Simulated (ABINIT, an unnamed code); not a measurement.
Two runs on KZnF3 (Pm-3m).

The structure is cubic, space group Pm-3m (No. 221). The conventional cell has a = 4.050 Å, b = 4.050 Å, c = 4.050 Å, α = 90.00°, β = 90.00°, γ = 90.00°. Nearest to K lie 12 F at 2.86 Å. Nearest to Zn lie 6 F at 2.03 Å. Nearest to F lie 2 Zn at 2.03 Å and 4 K at 2.86 Å. Farther neighbours and most contacts between anions are not listed.

```
K Zn F
1.0
     4.05000    0.00000    0.00000
     0.00000    4.05000    0.00000
     0.00000    0.00000    4.05000
K Zn F
1 1 3
Direct
  0.00000 0.00000 0.00000
  0.50000 0.50000 0.50000
  0.50000 0.50000 0.00000
  0.00000 0.50000 0.50000
  0.50000 0.00000 0.50000
```

The cell and positions come from the Crystallography Open Database and are kept as given unless a step says otherwise.

The first (ABINIT, G0W0 on LDA, norm-conserving files, 2×2×2 mesh, 75 bands, screening to 122.5 eV, Godby-Needs plasmon pole) moved the gap on the mesh from 3.74 eV to 7.81 eV.

**Question.** What gap does the second give (unnamed code, G0W0 on LDA, norm-conserving files, 2×2×2 mesh, 75 bands, screening to 122.45 eV, Godby-Needs plasmon pole)?

7.94 eV, that is +0.13 eV from the first. The unnamed code solves the quasiparticle equation, where the first program linearises it; linearised, the unnamed code gives 7.982 eV. The starting gaps are 3.736 eV and 3.737 eV, so the corrections differ by +0.133 eV. No run here separates the causes.

In the G0W0 run levels were corrected at 2 k points alone, so a gap called «on the mesh» is the least over those, and an edge elsewhere would be missed.

Mesh or cutoff lie under what a gap needs, so these runs test behaviour and cost; their gaps are not to be quoted.

Wall times of the underlying runs (LDA, KZnF3, 5 atoms, k-mesh 2×2×2, plasmon pole):

| program | run | cutoff | bands | empty bands | screening cutoff | hardware | wall time |
| --- | --- | --- | --- | --- | --- | --- | --- |
| unnamed code | G0W0 | 979.6 eV | – | 50 | 122.5 eV | 56 threads of Arm Neoverse N1, host not shared | 1.3 s |

Each time is that of one step. Some steps read the files of earlier runs, which need not all be listed here.

[Paths, hosts, dates, memory and timing lines, banners, echoed tables and standing remarks are left out of the program output.]

[Logs are printed without paths, hosts, clocks, repeated set-up lines and the standing remarks that a program may print on its own settings, such as how far it seeks lower states.]

[Runs of the session that timed out or met a known fault of the program may be left out.]

[Hosts, paths, dates, database ids (printed as entryN), source tags and the programs' standing remarks are cut or masked in the printed files.]

[G0W0 gaps are taken among the corrected bands and points alone; a level outside them can change the order at an edge.]

[Where the unnamed code stands beside ABINIT at settings called matched, ABINIT's density can come from a denser mesh and the files from another edition; pairs whose starting gaps differed by over 0.03 eV were left out, so agreement reads better than it is.]
